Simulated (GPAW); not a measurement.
# Ni K-edge XANES of InNi3N (Pm-3m)

Aim: the near-edge shape at the Ni K edge of InNi3N (Pm-3m), and what the core hole does to it.

Main program and level: GPAW 26.7.0; X-ray absorption from dipole matrix elements to empty bands, plane-wave PAW LDA.

This is a report of a sequence of runs, with most program output left out.

**1. The starting structure**

The structure is cubic, space group Pm-3m (No. 221). The conventional cell has a = 3.840 Å, b = 3.840 Å, c = 3.840 Å, α = 90.00°, β = 90.00°, γ = 90.00°. In has 12 Ni at 2.72 Å nearest. Nearest to Ni lie 2 N at 1.92 Å. Nearest to N lie 6 Ni at 1.92 Å. Farther neighbours and most contacts between anions are not listed.

Coordinates:

```cif
data_structure
_symmetry_space_group_name_H-M 'Pm-3m'
_symmetry_Int_Tables_number 221
_cell_length_a 3.8399
_cell_length_b 3.8399
_cell_length_c 3.8399
_cell_angle_alpha 90.000
_cell_angle_beta 90.000
_cell_angle_gamma 90.000
_cell_volume 56.62
loop_
_atom_site_label
_atom_site_type_symbol
_atom_site_symmetry_multiplicity
_atom_site_Wyckoff_symbol
_atom_site_fract_x
_atom_site_fract_y
_atom_site_fract_z
_atom_site_occupancy
In1 In 1 a 0.00000 0.00000 0.00000 1
Ni1 Ni 3 c 0.00000 0.50000 0.50000 1
N1 N 1 b 0.50000 0.50000 0.50000 1
```

**2. Ground state of the crystal**

The ground state comes first: it tells whether the system has a gap, which decides how the excited electron is treated.

File scf.py:

```python
import numpy as np
from ase import Atoms
from ase.parallel import parprint, paropen
from gpaw import GPAW, PW, FermiDirac, Mixer, MixerDif, setup_paths
from gpaw.test import gen
setup_paths.insert(0, '.')
gen('Ni', name='nch1s', xcname='LDA', corehole=(1, 0, 0), write_xml=True)
from gpaw.mpi import world
world.barrier()

atoms = Atoms('InNi3N',
    cell=[[3.83985571, 0, 0],
     [0, 3.83985571, 0],
     [0, 0, 3.83985571]],
    scaled_positions=[[0, 0, 0],
     [0, 0.5, 0.5],
     [0.5, 0, 0.5],
     [0.5, 0.5, 0],
     [0.5, 0.5, 0.5]],
    magmoms=[0.0, 2.0, -2.0, 2.0, 0.0],
    pbc=True)
atoms.calc = calc = GPAW(legacy_gpaw=True, mode=PW(500, force_complex_dtype=True), xc='LDA', setups={1: 'nch1s'},
    kpts={'size': (7, 7, 7), 'gamma': True}, occupations=FermiDirac(0.05),
    charge=0, mixer=MixerDif(0.05, 8, 50), maxiter=150,
    convergence={'density': 0.0001, 'eigenstates': 1e-6}, txt='scf.txt')
energy = atoms.get_potential_energy() + calc.get_reference_energy()
ef = calc.get_fermi_level()
out = dict(energy=energy, fermi=ef, forces=atoms.get_forces().tolist(), magmoms=atoms.get_magnetic_moments().tolist())
parprint(f'all-electron energy {energy:.4f} eV, Fermi level {ef:.4f} eV')
ev = np.array([[calc.get_eigenvalues(k, s) for k in range(len(calc.get_ibz_k_points()))] for s in range(calc.get_number_of_spins())])
out['homo'], out['lumo'], out['counts'] = ev[ev < ef].max(), ev[ev > ef].min(), sorted(set((ev < ef).sum((0, 2)).tolist()))
out['filled'] = (ev[:, 0] < ef).sum(1).tolist()
import json
with paropen('out.json', 'w') as f:
    json.dump(out, f)
```

On the command line:

```
OMP_NUM_THREADS=1 mpirun -n 4 gpaw python scf.py
```

It took 15 s on 4 MPI ranks of AMD EPYC 9R45 (Zen 5), shared host; peak memory 0.3 GiB.

The mesh shows no gap, so the system is treated as a metal and the core electron is put at the Fermi level (neutral cell).

**3. Spectrum without a core hole, Ni atom 2**

Without a hole the spectrum is the empty density of states of the right symmetry on the absorber, weighted by matrix elements. It needs only the small cell and serves as the baseline. The data set with a hole of occupation 0 only carries the core orbital.

The absorber has 2 N at 1.92 Å (linear, site symmetry 4/mmm).

File xas.py:

```python
import numpy as np
from ase import Atoms
from ase.parallel import parprint, paropen
from gpaw import GPAW, PW, FermiDirac, Mixer, MixerDif, setup_paths
from gpaw.test import gen
setup_paths.insert(0, '.')
gen('Ni', name='nch1s', xcname='LDA', corehole=(1, 0, 0), write_xml=True)
from gpaw.mpi import world
world.barrier()

atoms = Atoms('InNi3N',
    cell=[[3.83985571, 0, 0],
     [0, 3.83985571, 0],
     [0, 0, 3.83985571]],
    scaled_positions=[[0, 0, 0],
     [0, 0.5, 0.5],
     [0.5, 0, 0.5],
     [0.5, 0.5, 0],
     [0.5, 0.5, 0.5]],
    magmoms=[0.0, 2.0, -2.0, 2.0, 0.0],
    pbc=True)
atoms.calc = calc = GPAW(legacy_gpaw=True, mode=PW(500, force_complex_dtype=True), xc='LDA', setups={1: 'nch1s'},
    kpts={'size': (9, 9, 9), 'gamma': True}, occupations=FermiDirac(0.1),
    charge=0, mixer=MixerDif(0.05, 8, 50), maxiter=150,
    convergence={'density': 0.0001, 'eigenstates': 1e-6}, txt='scf.txt')
energy = atoms.get_potential_energy() + calc.get_reference_energy()
ef = calc.get_fermi_level()
out = dict(energy=energy, fermi=ef, forces=atoms.get_forces().tolist(), magmoms=atoms.get_magnetic_moments().tolist())
parprint(f'all-electron energy {energy:.4f} eV, Fermi level {ef:.4f} eV')
ev = np.array([[calc.get_eigenvalues(k, s) for k in range(len(calc.get_ibz_k_points()))] for s in range(calc.get_number_of_spins())])
out['homo'], out['lumo'], out['counts'] = ev[ev < ef].max(), ev[ev > ef].min(), sorted(set((ev < ef).sum((0, 2)).tolist()))
out['filled'] = (ev[:, 0] < ef).sum(1).tolist()

from ase.units import Ha
from gpaw.xas import dipole_matrix_elements
nb = int(calc.get_number_of_electrons() / 2) + 52
top = nb
nscf = calc.fixed_density(kpts={'size': (5, 5, 5), 'gamma': True},
    convergence={'eigenstates': 1.0}, txt='nscf.txt')
nscf.diagonalize_full_hamiltonian(nbands=nb)
cell = atoms.cell.array
ops = [cell.T @ U.T @ np.linalg.inv(cell.T) for U in nscf.wfs.kd.symmetry.op_scc]
E = np.arange(-25, 34, 0.1)
fwhm = np.interp(E, [4, 25], [1.44, 3.5])
Y, X, zero, highest = 0, 0, 1e9, 1e9
for spin in range(nscf.get_number_of_spins()):
    wfs = nscf.wfs
    mine = wfs.bd.get_slice()  # this rank's bands
    A = dipole_matrix_elements(wfs.setups[1])
    eps = np.zeros((wfs.kd.nibzkpts, nb))
    d = np.zeros((3, A.shape[1], wfs.kd.nibzkpts, nb), complex)
    for kpt in wfs.kpt_u:
        if kpt.s == spin and 1 in kpt.P_ani:
            eps[kpt.k, mine] = kpt.eps_n * Ha
            d[:, :, kpt.k, mine] = (kpt.weight * wfs.nspins / 2) ** 0.5 * np.inner(A, kpt.P_ani[1])
    world.sum(eps)
    world.sum(d)
    T = np.einsum('amkn,bmkn->abkn', d, d.conj()).real
    T = sum(np.einsum('ai,ijkn,bj->abkn', R, T, R) for R in ops) / len(ops)
    empty = eps > ef
    zero, highest = min(zero, eps[empty].min()), min(highest, eps[:, top - 1].min())
    lines = [(eps, T, empty)] if spin == 0 else lines + [(eps, T, empty)]
for eps, T, empty in lines:
    f = np.einsum('aakn->akn', T).reshape(3, -1)
    x = eps.ravel() - zero
    w = np.interp(x, E, fwhm) / 2.35482
    g = np.exp(-0.5 * ((E[:, None] - x) / w) ** 2) / (w * (2 * np.pi) ** 0.5)
    Y = Y + (f * empty.ravel()) @ g.T
    X = X + (f * ~empty.ravel()) @ g.T
out.update(E=E.round(2).tolist(), xas=Y.tolist(), xes=X.tolist(), zero=zero, valid=highest - zero, nk=len(eps), nb=nb)
for i in range(0, len(E), 10):
    parprint(f'{E[i]:7.2f}', *(f'{v:10.3e}' for v in Y[:, i]))
import json
with paropen('out.json', 'w') as f:
    json.dump(out, f)
```

On the command line:

```
OMP_NUM_THREADS=1 mpirun -n 4 gpaw python xas.py
```

It took 57 s on 4 MPI ranks; peak memory 0.61 GiB; 3.8 min of CPU time.

The Ni K spectrum, Ni atom 2, no core hole (energy from the lowest empty level; intensity scaled to a mean of 1 over the first 20 eV):

```tsv
E (eV)	intensity
-2.0	0.00
-1.4	0.00
-0.8	0.02
-0.2	0.06
0.4	0.16
1.0	0.31
1.6	0.44
2.2	0.44
2.8	0.39
3.4	0.40
4.0	0.38
4.6	0.33
5.2	0.40
5.8	0.58
6.4	0.88
7.0	1.16
7.6	1.27
8.2	1.21
8.8	1.11
9.4	1.06
10.0	1.08
10.6	1.09
11.2	1.06
11.8	1.02
12.4	1.06
13.0	1.16
13.6	1.23
14.2	1.26
14.8	1.29
15.4	1.36
16.0	1.43
16.6	1.50
17.2	1.59
17.8	1.66
18.4	1.67
19.0	1.61
19.6	1.48
20.2	1.34
20.8	1.22
21.4	1.14
22.0	1.08
22.6	1.03
23.2	0.98
23.8	0.93
24.4	0.89
25.0	0.87
25.6	0.87
26.2	0.87
26.8	0.87
27.4	0.87
28.0	0.86
28.6	0.88
29.2	0.92
29.8	0.97
30.4	1.03
31.0	1.08
31.6	1.10
```

Main maxima below 30 eV (height): 1.9 eV (0.45), 7.6 eV (1.27), 10.5 eV (1.10) and 18.2 eV (1.68). A K edge sees empty p states, which here mix into the lowest empty bands, so that weight starts at the zero.

The same matrix elements for filled bands give the Ni K emission of Ni atom 2 (ground-state approximation; energy from the lowest empty level, largest value 1):

```tsv
E (eV)	emission
-24.00	0.00
-23.25	0.00
-22.50	0.00
-21.75	0.00
-21.00	0.00
-20.25	0.00
-19.50	0.00
-18.75	0.00
-18.00	0.05
-17.25	0.26
-16.50	0.36
-15.75	0.16
-15.00	0.07
-14.25	0.03
-13.50	0.00
-12.75	0.00
-12.00	0.00
-11.25	0.00
-10.50	0.02
-9.75	0.14
-9.00	0.32
-8.25	0.35
-7.50	0.57
-6.75	0.95
-6.00	0.88
-5.25	0.42
-4.50	0.38
-3.75	0.60
-3.00	0.51
-2.25	0.36
-1.50	0.28
-0.75	0.27
0.00	0.13
0.75	0.02
1.50	0.00
2.25	0.00
3.00	0.00
```

Emission maxima: -16.6 eV (0.37), -6.4 eV (1.00) and -3.6 eV (0.61).

**4. Supercell without a hole, the energy reference**

The photon energy needs a difference of total energies, so the cell and mesh of the coming hole run are first run without a hole.

scf.py: that of step 2 with these lines changed.

```diff
@@ -10,15 +10,20 @@
 
-atoms = Atoms('InNi3N',
-    cell=[[3.83985571, 0, 0],
-     [0, 3.83985571, 0],
-     [0, 0, 3.83985571]],
+atoms = Atoms('In2Ni6N2',
+    cell=[[3.83985571, 0, 3.83985571],
+     [0, 3.83985571, 3.83985571],
+     [0, -3.83985571, 3.83985571]],
     scaled_positions=[[0, 0, 0],
      [0, 0.5, 0.5],
+     [0, 0.5, 0],
+     [0, 0, 0.5],
+     [0.5, 0, 0],
+     [0.5, 0.5, 0.5],
      [0.5, 0, 0.5],
      [0.5, 0.5, 0],
-     [0.5, 0.5, 0.5]],
-    magmoms=[0.0, 2.0, -2.0, 2.0, 0.0],
+     [0.5, 0.25, 0.75],
+     [0.5, 0.75, 0.25]],
+    magmoms=[0.0, 0.0, 2.0, 2.0, -2.0, -2.0, 2.0, 2.0, 0.0, 0.0],
     pbc=True)
-atoms.calc = calc = GPAW(legacy_gpaw=True, mode=PW(500, force_complex_dtype=True), xc='LDA', setups={1: 'nch1s'},
-    kpts={'size': (7, 7, 7), 'gamma': True}, occupations=FermiDirac(0.05),
+atoms.calc = calc = GPAW(legacy_gpaw=True, mode=PW(500, force_complex_dtype=True), xc='LDA', setups={2: 'nch1s'},
+    kpts={'size': (4, 4, 4), 'gamma': True}, occupations=FermiDirac(0.1),
     charge=0, mixer=MixerDif(0.05, 8, 50), maxiter=150,
```

On the command line:

```
OMP_NUM_THREADS=1 mpirun -n 4 gpaw python scf.py
```

Elapsed: 43 s, on 4 MPI ranks; peak memory 0.54 GiB.

Reference energy: -570490.139 eV with the cores included.

**5. Spectrum with XCH, Ni atom 2**

The holes are 5.4 Å apart. In GPAW the data set carries the hole's charge, so charge=0 means a charged cell and charge=-1 a neutral one. The excited electron is kept in the cell, where it fills the lowest empty states and screens the hole. After the field has converged, empty bands are computed with the density fixed and the dipole matrix elements are summed.

xas.py: that of step 3 with these lines changed.

```diff
@@ -6,3 +6,3 @@
 setup_paths.insert(0, '.')
-gen('Ni', name='nch1s', xcname='LDA', corehole=(1, 0, 0), write_xml=True)
+gen('Ni', name='fch1s', xcname='LDA', corehole=(1, 0, 1), write_xml=True)
 from gpaw.mpi import world
@@ -10,16 +10,21 @@
 
-atoms = Atoms('InNi3N',
-    cell=[[3.83985571, 0, 0],
-     [0, 3.83985571, 0],
-     [0, 0, 3.83985571]],
+atoms = Atoms('In2Ni6N2',
+    cell=[[3.83985571, 0, 3.83985571],
+     [0, 3.83985571, 3.83985571],
+     [0, -3.83985571, 3.83985571]],
     scaled_positions=[[0, 0, 0],
      [0, 0.5, 0.5],
+     [0, 0.5, 0],
+     [0, 0, 0.5],
+     [0.5, 0, 0],
+     [0.5, 0.5, 0.5],
      [0.5, 0, 0.5],
      [0.5, 0.5, 0],
-     [0.5, 0.5, 0.5]],
-    magmoms=[0.0, 2.0, -2.0, 2.0, 0.0],
+     [0.5, 0.25, 0.75],
+     [0.5, 0.75, 0.25]],
+    magmoms=[0.0, 0.0, 2.0, 2.0, -2.0, -2.0, 2.0, 2.0, 0.0, 0.0],
     pbc=True)
-atoms.calc = calc = GPAW(legacy_gpaw=True, mode=PW(500, force_complex_dtype=True), xc='LDA', setups={1: 'nch1s'},
-    kpts={'size': (9, 9, 9), 'gamma': True}, occupations=FermiDirac(0.1),
-    charge=0, mixer=MixerDif(0.05, 8, 50), maxiter=150,
+atoms.calc = calc = GPAW(legacy_gpaw=True, mode=PW(500, force_complex_dtype=True), xc='LDA', setups={2: 'fch1s'},
+    kpts={'size': (4, 4, 4), 'gamma': True}, occupations=FermiDirac(0.1),
+    charge=-1, mixer=MixerDif(0.05, 8, 50), maxiter=150,
     convergence={'density': 0.0001, 'eigenstates': 1e-6}, txt='scf.txt')
@@ -35,10 +40,9 @@
 from gpaw.xas import dipole_matrix_elements
-nb = int(calc.get_number_of_electrons() / 2) + 52
-top = nb
-nscf = calc.fixed_density(kpts={'size': (5, 5, 5), 'gamma': True},
-    convergence={'eigenstates': 1.0}, txt='nscf.txt')
-nscf.diagonalize_full_hamiltonian(nbands=nb)
+nb = int(calc.get_number_of_electrons() / 2) + 100
+top, nb = nb, nb + 8 + nb // 12
+nscf = calc.fixed_density(kpts={'size': (5, 5, 5), 'gamma': True}, nbands=nb,
+    convergence={'bands': top, 'eigenstates': 5e-3}, maxiter=60, txt='nscf.txt')
 cell = atoms.cell.array
 ops = [cell.T @ U.T @ np.linalg.inv(cell.T) for U in nscf.wfs.kd.symmetry.op_scc]
-E = np.arange(-25, 34, 0.1)
+E = np.arange(-6, 34, 0.1)
 fwhm = np.interp(E, [4, 25], [1.44, 3.5])
@@ -48,3 +52,3 @@
     mine = wfs.bd.get_slice()  # this rank's bands
-    A = dipole_matrix_elements(wfs.setups[1])
+    A = dipole_matrix_elements(wfs.setups[2])
     eps = np.zeros((wfs.kd.nibzkpts, nb))
@@ -52,5 +56,5 @@
     for kpt in wfs.kpt_u:
-        if kpt.s == spin and 1 in kpt.P_ani:
+        if kpt.s == spin and 2 in kpt.P_ani:
             eps[kpt.k, mine] = kpt.eps_n * Ha
-            d[:, :, kpt.k, mine] = (kpt.weight * wfs.nspins / 2) ** 0.5 * np.inner(A, kpt.P_ani[1])
+            d[:, :, kpt.k, mine] = (kpt.weight * wfs.nspins / 2) ** 0.5 * np.inner(A, kpt.P_ani[2])
     world.sum(eps)
```

On the command line:

```
OMP_NUM_THREADS=1 mpirun -n 4 gpaw python xas.py
```

Wall time 2.1 min (4 MPI ranks); peak memory 0.84 GiB; 8.3 min of CPU time.

The Ni K spectrum, Ni atom 2, excited-electron core hole (neutral cell) (energy from the lowest empty level; intensity scaled to a mean of 1 over the first 20 eV):

```tsv
E (eV)	intensity
-2.0	0.00
-1.5	0.00
-1.0	0.01
-0.5	0.03
0.0	0.09
0.5	0.19
1.0	0.31
1.5	0.43
2.0	0.48
2.5	0.46
3.0	0.42
3.5	0.40
4.0	0.36
4.5	0.35
5.0	0.42
5.5	0.60
6.0	0.90
6.5	1.22
7.0	1.36
7.5	1.28
8.0	1.12
8.5	1.02
9.0	1.02
9.5	1.06
10.0	1.12
10.5	1.13
11.0	1.11
11.5	1.07
12.0	1.08
12.5	1.12
13.0	1.18
13.5	1.20
14.0	1.22
14.5	1.25
15.0	1.30
15.5	1.38
16.0	1.45
16.5	1.50
17.0	1.54
17.5	1.56
18.0	1.54
18.5	1.48
19.0	1.39
19.5	1.28
20.0	1.18
20.5	1.11
21.0	1.05
21.5	1.00
22.0	0.96
22.5	0.90
23.0	0.85
23.5	0.81
24.0	0.79
24.5	0.78
25.0	0.78
25.5	0.78
26.0	0.78
26.5	0.77
27.0	0.77
27.5	0.78
28.0	0.80
28.5	0.82
29.0	0.85
29.5	0.88
30.0	0.91
30.5	0.93
31.0	0.95
31.5	0.97
32.0	0.98
```

Main maxima below 30 eV (height): 2.1 eV (0.48), 7.0 eV (1.36), 10.4 eV (1.13) and 17.6 eV (1.56). 

The total-energy difference is 8312.23 eV.

**6. Reference energy of the cell**

The cell changes for the next run, so it gets a reference energy of its own.

scf.py: that of step 4 with these lines changed.

```diff
@@ -10,19 +10,14 @@
 
-atoms = Atoms('In2Ni6N2',
-    cell=[[3.83985571, 0, 3.83985571],
-     [0, 3.83985571, 3.83985571],
-     [0, -3.83985571, 3.83985571]],
+atoms = Atoms('InNi3N',
+    cell=[[3.83985571, 0, 0],
+     [0, 3.83985571, 0],
+     [0, 0, 3.83985571]],
     scaled_positions=[[0, 0, 0],
      [0, 0.5, 0.5],
-     [0, 0.5, 0],
-     [0, 0, 0.5],
-     [0.5, 0, 0],
-     [0.5, 0.5, 0.5],
      [0.5, 0, 0.5],
      [0.5, 0.5, 0],
-     [0.5, 0.25, 0.75],
-     [0.5, 0.75, 0.25]],
-    magmoms=[0.0, 0.0, 2.0, 2.0, -2.0, -2.0, 2.0, 2.0, 0.0, 0.0],
+     [0.5, 0.5, 0.5]],
+    magmoms=[0.0, 2.0, -2.0, 2.0, 0.0],
     pbc=True)
-atoms.calc = calc = GPAW(legacy_gpaw=True, mode=PW(500, force_complex_dtype=True), xc='LDA', setups={2: 'nch1s'},
+atoms.calc = calc = GPAW(legacy_gpaw=True, mode=PW(500, force_complex_dtype=True), xc='LDA', setups={1: 'nch1s'},
     kpts={'size': (4, 4, 4), 'gamma': True}, occupations=FermiDirac(0.1),
```

On the command line:

```
OMP_NUM_THREADS=1 mpirun -n 4 gpaw python scf.py
```

Elapsed: 9.2 s, on 4 MPI ranks; peak memory 0.27 GiB; 36 s of CPU time.

**7. Spectrum with XCH, Ni atom 2**

A smaller cell brings the holes closer; here they are 3.8 Å apart.

Changed against the first core-hole run: supercell atoms from 10 to 5.

xas.py: that of step 5 with these lines changed.

```diff
@@ -10,19 +10,14 @@
 
-atoms = Atoms('In2Ni6N2',
-    cell=[[3.83985571, 0, 3.83985571],
-     [0, 3.83985571, 3.83985571],
-     [0, -3.83985571, 3.83985571]],
+atoms = Atoms('InNi3N',
+    cell=[[3.83985571, 0, 0],
+     [0, 3.83985571, 0],
+     [0, 0, 3.83985571]],
     scaled_positions=[[0, 0, 0],
      [0, 0.5, 0.5],
-     [0, 0.5, 0],
-     [0, 0, 0.5],
-     [0.5, 0, 0],
-     [0.5, 0.5, 0.5],
      [0.5, 0, 0.5],
      [0.5, 0.5, 0],
-     [0.5, 0.25, 0.75],
-     [0.5, 0.75, 0.25]],
-    magmoms=[0.0, 0.0, 2.0, 2.0, -2.0, -2.0, 2.0, 2.0, 0.0, 0.0],
+     [0.5, 0.5, 0.5]],
+    magmoms=[0.0, 2.0, -2.0, 2.0, 0.0],
     pbc=True)
-atoms.calc = calc = GPAW(legacy_gpaw=True, mode=PW(500, force_complex_dtype=True), xc='LDA', setups={2: 'fch1s'},
+atoms.calc = calc = GPAW(legacy_gpaw=True, mode=PW(500, force_complex_dtype=True), xc='LDA', setups={1: 'fch1s'},
     kpts={'size': (4, 4, 4), 'gamma': True}, occupations=FermiDirac(0.1),
@@ -40,6 +35,7 @@
 from gpaw.xas import dipole_matrix_elements
-nb = int(calc.get_number_of_electrons() / 2) + 100
-top, nb = nb, nb + 8 + nb // 12
-nscf = calc.fixed_density(kpts={'size': (5, 5, 5), 'gamma': True}, nbands=nb,
-    convergence={'bands': top, 'eigenstates': 5e-3}, maxiter=60, txt='nscf.txt')
+nb = int(calc.get_number_of_electrons() / 2) + 52
+top = nb
+nscf = calc.fixed_density(kpts={'size': (5, 5, 5), 'gamma': True},
+    convergence={'eigenstates': 1.0}, txt='nscf.txt')
+nscf.diagonalize_full_hamiltonian(nbands=nb)
 cell = atoms.cell.array
@@ -52,3 +48,3 @@
     mine = wfs.bd.get_slice()  # this rank's bands
-    A = dipole_matrix_elements(wfs.setups[2])
+    A = dipole_matrix_elements(wfs.setups[1])
     eps = np.zeros((wfs.kd.nibzkpts, nb))
@@ -56,5 +52,5 @@
     for kpt in wfs.kpt_u:
-        if kpt.s == spin and 2 in kpt.P_ani:
+        if kpt.s == spin and 1 in kpt.P_ani:
             eps[kpt.k, mine] = kpt.eps_n * Ha
-            d[:, :, kpt.k, mine] = (kpt.weight * wfs.nspins / 2) ** 0.5 * np.inner(A, kpt.P_ani[2])
+            d[:, :, kpt.k, mine] = (kpt.weight * wfs.nspins / 2) ** 0.5 * np.inner(A, kpt.P_ani[1])
     world.sum(eps)
```

On the command line:

```
OMP_NUM_THREADS=1 mpirun -n 4 gpaw python xas.py
```

Elapsed: 42 s, on 4 MPI ranks; peak memory 0.55 GiB.

These settings depart from the first run's and aren't meant as converged.

Against the first run the r.m.s. difference is 4 %. The highest intensity below 24 eV goes from 17.6 eV (1.56) to 17.8 eV (1.52).

```tsv
E (eV)	first run	this run
-2.0	0.00	0.00
-0.5	0.03	0.04
1.0	0.31	0.38
2.5	0.46	0.40
4.0	0.36	0.39
5.5	0.60	0.66
7.0	1.36	1.23
8.5	1.02	1.06
10.0	1.12	1.12
11.5	1.07	1.04
13.0	1.18	1.23
14.5	1.25	1.32
16.0	1.45	1.39
17.5	1.56	1.51
19.0	1.39	1.39
20.5	1.11	1.10
22.0	0.96	0.96
23.5	0.81	0.83
25.0	0.78	0.77
26.5	0.77	0.79
28.0	0.80	0.79
29.5	0.88	0.88
31.0	0.95	0.99
```

(Part 1 of 2 ends here.)

[Logs are printed without paths, hosts, clocks, repeated set-up lines and the standing remarks that a program may print on its own settings, such as how far it seeks lower states.]

[Hosts, paths, dates, database ids (printed as entryN), source tags and the programs' standing remarks are cut or masked in the printed files.]

[Lists of maxima count a maximum above −3 eV only where it reaches 4 % of the highest in the window and stands out from its surroundings by 2 % of it (1.5 % where it reaches 55 %); shoulders and weaker maxima are passed over, and of the rest the first, up to two pre-edge ones and the few strongest are named.]
